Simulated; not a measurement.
# CoPdO2: does it carry moments?

Several magnetic starts are tried on CoPdO2.

Program: an electronic-structure code. Level of theory: PBE with U = 3.15 eV on Co d, ortho-atomic projectors; plane waves, U on orthogonalised atomic orbitals unless named otherwise, collinear spin, no spin–orbit coupling. Results are calculated unless marked as measured.

## 1. The starting structure

It takes space group R-3m (No. 166, trigonal). The conventional cell has a = 2.845 Å, b = 2.845 Å, c = 17.880 Å, α = 90.00°, β = 90.00°, γ = 120.00°. Co has 6 O at 1.91 Å nearest. Nearest to Pd lie 2 O at 2.01 Å. Nearest to O lie 3 Co at 1.91 Å and 1 Pd at 2.01 Å. Farther neighbours and most contacts between anions are not listed.

## 2. Which atoms carry moments

One run in the crystal's own cell, under PBE with U = 3.15 eV on Co d, ortho-atomic projectors, shows which elements keep a moment. Transition or f elements with 0.3 μB or more enter the spin model; moments induced on other atoms do not.

Contents of input.yaml:

```yaml
crystal:
  lattice:
    - [1.422499508, 0.821280474, 5.96]
    - [-1.422499508, 0.821280474, 5.96]
    - [0.0, -1.642560947, 5.96]
  atoms:
    - { symbol: Co, position: [0.5, 0.5, 0.5], spin: 3.0 }
    - { symbol: Pd, position: [0.0, 0.0, 0.0] }
    - { symbol: O, position: [0.11215, 0.11215, 0.11215] }
    - { symbol: O, position: [0.88785, 0.88785, 0.88785] }
magnetization:
  spin_polarized: true
kpoints:
  mp_grid: { grid: [10, 10, 10] }
hamiltonian:
  xc: pbe
  hubbard:
    sites: [{ species: Co, l: d, u_eff: 3.15 }]
    projectors: ortho-atomic
scf:
  occupations: { method: fermi_dirac, width: 0.05 }
output:
  eigenvalues: true
```

The run is started by

```console
$ dft run input.yaml --threads 4 --pin off --max-ram 8192MiB --backend cpu --events-out ev --progress --plain --runs-dir out
```

Numbers of over 12 decimals in the logs are rounded to 6 here.

The program printed:

```text
basis.fft_grid_basis auto: the FFT boxes are laid along the combinations [[1, 0, -1], [0, 1, -1], [0, 0, 1]] of the cell's own vectors, 2.845, 2.845 and 6.182 Å long. The dense box has 20×20×45 points. Along the cell's own vectors, as sized, it would have 45×45×45, 5.06 times as many. Of the 12 symmetry operations that the crystal satisfies within crystal.symmetry.tolerance (time reversal apart; of a slab, those that [...]
Engine: dft, aarch64-unknown-linux-gnu
Pseudopotentials: kind: paw
Pseudopotential: Co, paw, valence charge 17, recommended cutoff 420 eV (normal), Co.paw
Pseudopotential: Pd, paw, valence charge 18, recommended cutoff 420 eV (normal), Pd.paw
Pseudopotential: O, paw, valence charge 6, recommended cutoff 420 eV (normal), O.paw
Functional definition: PBE
  parameter kappa = 0.804
  parameter beta = 0.066725
  exchange = pbe_x(kappa = kappa, mu = beta*pi^2/3)
  correlation = pbe_c(beta = beta)
Crystal: 4 atoms, lattice volume = 41.777 Å³
Basis set: ecut = 420 eV, 829 PW (Γ), FFT grids on a1−a3, a2−a3, a3
Bands: 30, of which v1, the nominal top of the filled ones, is band 24 counted from 1 (23 counted from 0)
Symmetry: 12 space group operations
Space group: R-3m (ITA 166), of the structure as read, at distance tolerance 3.5e-5 Å
Magnetic group: BNS 166.97 (UNI 1327), of the structure as read, at distance tolerance 3.5e-5 Å
k-points: 116 of 1000
Non-local potential: Co, projectors of the file, l = 0: 3, l = 1: 2, l = 2: 3, l = 3: 1
Non-local potential: Pd, projectors of the file, l = 0: 2, l = 1: 2, l = 2: 2, l = 3: 1
Non-local potential: O, projectors of the file, l = 0: 2, l = 1: 2, l = 2: 1
PAW form: soft (Blöchl's): semilocal exchange-correlation on the pseudo side does not see the compensation charge
PAW one-centre angular grid: Co, 590 points (default); XC on 64 Gauss nodes
PAW one-centre angular grid: Pd, 590 points (default); XC on 64 Gauss nodes
PAW one-centre angular grid: O, 110 points (default); XC on 64 Gauss nodes
Initial density: superposition of atomic densities (chi_scale 0.1, normalization cell, long waves kept (reshape's long-wave potential 0.32 eV rms))
Starting moments: Σ|m| = 3 μB on 1 of 4 sites
Initial wavefunctions: pseudopotential atomic-orbital guess
Functional: x = pbe(κ = 0.804, μ = 0.219515), c = pbe(β = 0.066725)
SCF iter   1: F=—  HF=-13236.372163 eV  |F-HF|=—  |Δ(HF+E_count)|=         —  Δρ=4.05e-1 (↑1.51e-1 ↓4.05e-1)  dr2=1.70e2  dr2_m=1.01e1  M=0.672 μB ∫|m|=0.996 μB  β_m=0.30  ethr=3.10e-3  ⟨swp⟩=5.4  Hψ=25635  notcnv=0
preconditioner: auto → Kerker (q_TF=auto, 2.782 Å⁻¹)  [metal: Δε(μ)=0.003 eV  Ē_g=12.522 eV  σ=0.050 eV  W_gap=0.01  n_scr=16 (ndim 8)  ℏωp=32.0 eV  f_vac=0.000  D(μ)=2.71/eV (n_scr^D=30)]
[...]
Symmetry: 6 space group operations
k-points: 172 of 1000
[...]
Starting moments: Σ|m| = 3 μB on 1 of 4 sites; this step starts from the density that it was given
[...]
spin=Collinear: Kerker preconditioning applied to the charge; magnetization (m = ρ↑ − ρ↓) channel mixes plain (no charge-response kernel on spin).
[...]
an SCF along what the orbitals of the run's state read of its open shells (or to have them read: on a GPU, or by another smearing), with 6 of the crystal's symmetry operations given up (172 k-points in place of 116), reached no lower state that the run goes on to. This is no proof of a minimum
WARN: the starting moments were not kept: the SCF closed with an absolute magnetisation of 1.1e-5 μB, where they sum to 3 μB in size (1 site). That is at most 0.1 of that sum. Measured as dr2_m measures the in/out step, that magnetisation stands 5.2e-11 eV from none, at or under the dr2_threshold of 1.0e-7 eV: it is no larger than a step whose dr2_m would equal this threshold. The system may hold no moment; this SCF  [...]
SCF converged after 27 iterations
Magnetization: -0.0000 μB (23.5000 up, 23.5000 down)
Absolute magnetization: 0.0000 μB (∫|ρ↑−ρ↓|, with the PAW one-centre terms)
Spin contamination: 0.0000 ħ² per cell (⟨S²⟩ above its minimum at these occupations)
Per-site moments (μB) at R_I (Å): [(-2.9290798030866915e-7, 0.787881), (-4.750924077156083e-6, 0.827162), (-4.2274628518635166e-7, 0.787881), (-4.227462851788012e-7, 0.787881)]
Free energy (F): -13230.554048 eV
Harris-Foulkes:  -13230.554048 eV  (|F-HF|=9.20e-10)
Internal energy: -13230.540434 eV  (E = F + TS)
E sigma→0 (E₀):  -13230.547241 eV
Entropy (-TS):   -0.013614 eV (-3.404 meV/atom)
Fermi energy:    14.396873 eV
--- Per-component energies (eV) ---
  E_band       = -512.491045
  E_kinetic    = 1312.281773
  E_local      = -6053.889499  (includes V_loc(G=0)·N_el)
  E_nonlocal   = 768.421516
  E_hartree    = 2476.777908
  E_xc         = -472.867779
  E_vxc        = -602.099960  (∫ρ·V_xc dr)
  E_hubbard    = 1.624792  (on-site DFT+U / exact-exchange correction)
  E_vhub       = -8.505496  (the Hubbard potential's part of the band-sum identity)
  E_paw        = -5578.215982  (= ΣΔE_a)
  E_vpaw       = -882.258392  (= ΣTr[D̂ρ^β])
  E_aug_tail   = 0.004966  (compensation charges beyond the density's cutoff)
  E_ewald      = -5684.678129
  E_smearing   = -0.013614  (= −TS)
  E_closure    = 0.000000  (closes the sum)
  Σ components = -13230.554048   (vs F -13230.554048, Δ=0.00e0)
--- Band table (eV; the first three rows and the last of 232) ---
  k-point 0 ↑: bands = [... 20 lower, 11.9100, 12.3565, 12.9511, 12.9511, 16.7634, 16.7634, 17.3525, 20.9509, ... 2 higher]
  k-point 1 ↑: bands = [... 20 lower, 12.1382, 12.4354, 12.8264, 13.0584, 16.5215, 16.6964, 17.5245, 21.4458, ... 2 higher]
  k-point 2 ↑: bands = [... 20 lower, 12.4862, 12.5468, 12.7627, 13.2706, 16.1064, 16.5541, 17.8392, 22.5923, ... 2 higher]
  k-point 115 ↓: bands = [... 20 lower, 11.8770, 12.8863, 13.7135, 13.7135, 16.4990, 16.4990, 18.6052, 19.7811, ... 2 higher]
Occupation matrices written to <dir>
```

Wall time 71 s (4 threads of Arm Neoverse V2, shared host); peak memory 1.5 GiB; 4.6 min of CPU time.

Reading the cycles: dr2 is the Hartree energy of the density residual (eV), the measure of convergence; HF is the Harris–Foulkes estimate of the energy, which meets the free energy F at convergence.

No atom keeps a moment above 0.05 μB.

The run ends non-magnetic; no element reaches 0.3 μB.

## 3. Parallel start

The parallel start is run again with a narrower occupation width, which is kinder to small moments.

Changes to input.yaml since step 2:

```diff
@@ -20,3 +20,3 @@
 scf:
-  occupations: { method: fermi_dirac, width: 0.05 }
+  occupations: { method: fermi_dirac, width: 0.04 }
 output:
```

The program printed:

```text
[...]
Crystal: 4 atoms, lattice volume = 41.777 Å³
Basis set: ecut = 420 eV, 829 PW (Γ), FFT grids on a1−a3, a2−a3, a3
Bands: 30, of which v1, the nominal top of the filled ones, is band 24 counted from 1 (23 counted from 0)
[... 1 set-up line left out ...]
[...]
k-points: 116 of 1000
[...]
Starting moments: Σ|m| = 3 μB on 1 of 4 sites
[...]
SCF iter   1: F=—  HF=-13236.368118 eV  |F-HF|=—  |Δ(HF+E_count)|=         —  Δρ=4.05e-1 (↑1.51e-1 ↓4.05e-1)  dr2=1.70e2  dr2_m=1.01e1  M=0.673 μB ∫|m|=0.996 μB  β_m=0.30  ethr=3.10e-3  ⟨swp⟩=5.4  Hψ=25572  notcnv=0
[...]
SCF iter  26: F=-13230.551428 eV  HF=-13230.551428 eV  |F-HF|=3.87e-9  |Δ(HF+E_count)|=  8.80e-10  Δρ=1.79e-6 (↑1.79e-6 ↓1.53e-6)  dr2=4.54e-9  dr2_m=2.73e-11  M=0.000 μB ∫|m|=0.000 μB  ethr=1.34e-11  ⟨swp⟩=1.0  Hψ=14740  notcnv=0
SCF 1 converged in 26 iterations: F = -13230.551428 eV  dr2 = 4.54e-9
[...]
Symmetry: 1 space group operations
k-points: 504 of 1000 (time reversal used)
[...]
[... 1 set-up line left out ...]
k-points: 172 of 1000
[...]
SCF converged after 26 iterations
Magnetization: 0.0000 μB (23.5000 up, 23.5000 down)
Absolute magnetization: 0.0000 μB (∫|ρ↑−ρ↓|, with the PAW one-centre terms)
[...]
Per-site moments (μB) at R_I (Å): [(-8.145877569981488e-7, 0.787881), (6.769453569957326e-6, 0.827162), (2.586439193733569e-7, 0.787881), (2.586439193575322e-7, 0.787881)]
Free energy (F): -13230.551428 eV
[...]
Internal energy: -13230.541401 eV  (E = F + TS)
E sigma→0 (E₀):  -13230.546415 eV
Entropy (-TS):   -0.010026 eV (-2.507 meV/atom)
Fermi energy:    14.396384 eV
[...]
--- Band table (eV; the first three rows and the last of 232) ---
  k-point 0 ↑: bands = [... 20 lower, 11.9119, 12.3558, 12.9521, 12.9521, 16.7627, 16.7627, 17.3526, 20.9508, ... 2 higher]
  k-point 1 ↑: bands = [... 20 lower, 12.1378, 12.4348, 12.8271, 13.0591, 16.5209, 16.6957, 17.5246, 21.4458, ... 2 higher]
  k-point 2 ↑: bands = [... 20 lower, 12.4860, 12.5490, 12.7626, 13.2709, 16.1059, 16.5534, 17.8394, 22.5923, ... 2 higher]
  k-point 115 ↓: bands = [... 20 lower, 11.8793, 12.8855, 13.7141, 13.7141, 16.4982, 16.4982, 18.6054, 19.7810, ... 2 higher]
Occupation matrices written to <dir>
```

Elapsed: 71 s, on 4 threads; peak memory 1.4 GiB; 4.6 min of CPU time.

No atom keeps a moment above 0.05 μB.

The run ends non-magnetic.

## 4. Compensated q=(1/2,1/2,1/2) +− start

Some crystals lose a parallel moment but keep an opposed one, so this pattern is tried.

input.yaml, the sections that differ from step 3:

```yaml
crystal:
  lattice:
    - [2.844999016, 1.642560948, 11.92]
    - [0.0, 1.642560948, 11.92]
    - [1.422499508, -0.821280473, 11.92]
  atoms:
    - { symbol: Co, position: [0.75, 0.5, 0.5], spin: 3.0 }
    - { symbol: Co, position: [0.25, 0.5, 0.5], spin: -3.0 }
    - { symbol: Pd, position: [0.0, 0.0, 0.0] }
    - { symbol: Pd, position: [0.5, 0.0, 0.0] }
    - { symbol: O, position: [0.943925, 0.11215, 0.11215] }
    - { symbol: O, position: [0.443925, 0.11215, 0.11215] }
    - { symbol: O, position: [0.556075, 0.88785, 0.88785] }
    - { symbol: O, position: [0.056075, 0.88785, 0.88785] }
output:
  eigenvalues: true
  write_density: true
  write_potential: true
  elf: true
  volumetric_format: npy
# magnetization, kpoints, hamiltonian, scf: as in step 3
```

The program printed:

```text
[... 7 set-up lines left out ...]
[...]
Error: SIGTERM received: cancelled ahead of the end of the searches for a lower state and the checks behind the self-consistent cycle: the result that stood is reported, with what was made of it, and may lie above the state on which the run would have ended. A resume of <dir> goes on from the state saved last, or from a result that was left at `state.next`, and makes the searches and checks that nothing else bars: give the resume the same folder of runs
Name the folder of runs with --runs-dir
[key lines of the parts left out:]
SCF converged after 27 iterations
Magnetization: 0.0000 μB (47.0000 up, 47.0000 down)
Free energy (F): -26461.102604 eV
Fermi energy:    14.396442 eV
```

Elapsed: 6.6 min, on 4 threads; peak memory 5.3 GiB.

The run was stopped unfinished when the time set aside for it ran out, so what it printed is not taken as a result.

## 5. Compensated q=(0,0,1/2) +− start

Some crystals lose a parallel moment but keep an opposed one, so this pattern is tried.

input.yaml, the sections that differ from step 4:

```yaml
crystal:
  lattice:
    - [1.422499508, 0.821280474, 5.96]
    - [-1.422499508, 0.821280474, 5.96]
    - [0.0, -3.285121894, 11.92]
  atoms:
    - { symbol: Co, position: [0.5, 0.5, 0.25], spin: 3.0 }
    - { symbol: Co, position: [0.5, 0.5, 0.75], spin: -3.0 }
    - { symbol: Pd, position: [0.0, 0.0, 0.0] }
    - { symbol: Pd, position: [0.0, 0.0, 0.5] }
    - { symbol: O, position: [0.11215, 0.11215, 0.056075] }
    - { symbol: O, position: [0.11215, 0.11215, 0.556075] }
    - { symbol: O, position: [0.88785, 0.88785, 0.443925] }
    - { symbol: O, position: [0.88785, 0.88785, 0.943925] }
kpoints:
  mp_grid: { grid: [10, 10, 5] }
output:
  eigenvalues: true
# magnetization, hamiltonian, scf: as in step 4
```

The program printed:

```text
[...]
Crystal: 8 atoms, lattice volume = 83.555 Å³
Basis set: ecut = 420 eV, 1651 PW (Γ), FFT grids on a1−a2, a2, −a1−a2+a3
Bands: 60, of which v1, the nominal top of the filled ones, is band 47 counted from 1 (46 counted from 0)
Symmetry: 4 space group operations
[...]
k-points: 141 of 500
[...]
Starting moments: Σ|m| = 6 μB on 2 of 8 sites
[...]
k-point 1 ↑: bands = [... 43 lower, 12.8271, 13.0591, 13.2242, 13.8025, 14.4331, 16.0184, 16.4201, 16.5210, ... 9 higher]
  k-point 2 ↑: bands = [... 43 lower, 12.7687, 13.0839, 13.2037, 13.2709, 13.3384, 15.9356, 16.1059, 16.4490, ... 9 higher]
  k-point 140 ↓: bands = [... 43 lower, 13.1112, 13.1903, 13.2390, 13.4801, 13.4931, 15.2949, 15.6489, 16.4814, ... 9 higher]
Occupation matrices written to <dir>
[key lines of the parts left out:]
SCF converged after 31 iterations
Magnetization: 0.0000 μB (47.0000 up, 47.0000 down)
Free energy (F): -26461.102856 eV
Fermi energy:    14.396352 eV
```

Wall time 3.4 min (4 threads); peak memory 2.1 GiB; 13 min of CPU time.

No atom keeps a moment above 0.05 μB.

The run ends non-magnetic.

## 6. Summary of results

| Quantity | Value |
| --- | --- |
| start “parallel +” | non-magnetic |
| start “compensated q=(0,0,1/2) +−” | non-magnetic |

CoPdO2 keeps no moment at this level from any start that finished.

[Logs and program files are shortened in this print: banners, set-up blocks, solver, clock and traceback lines can be left out without a mark of their own.]

[Logs are printed without paths, hosts, clocks, repeated set-up lines and the standing remarks that a program may print on its own settings, such as how far it seeks lower states.]

[Hosts, paths, dates, database ids (printed as entryN), source tags and the programs' standing remarks are cut or masked in the printed files.]

[Where a cell is said to come from a database of computed structures, the database is the Materials Project.]
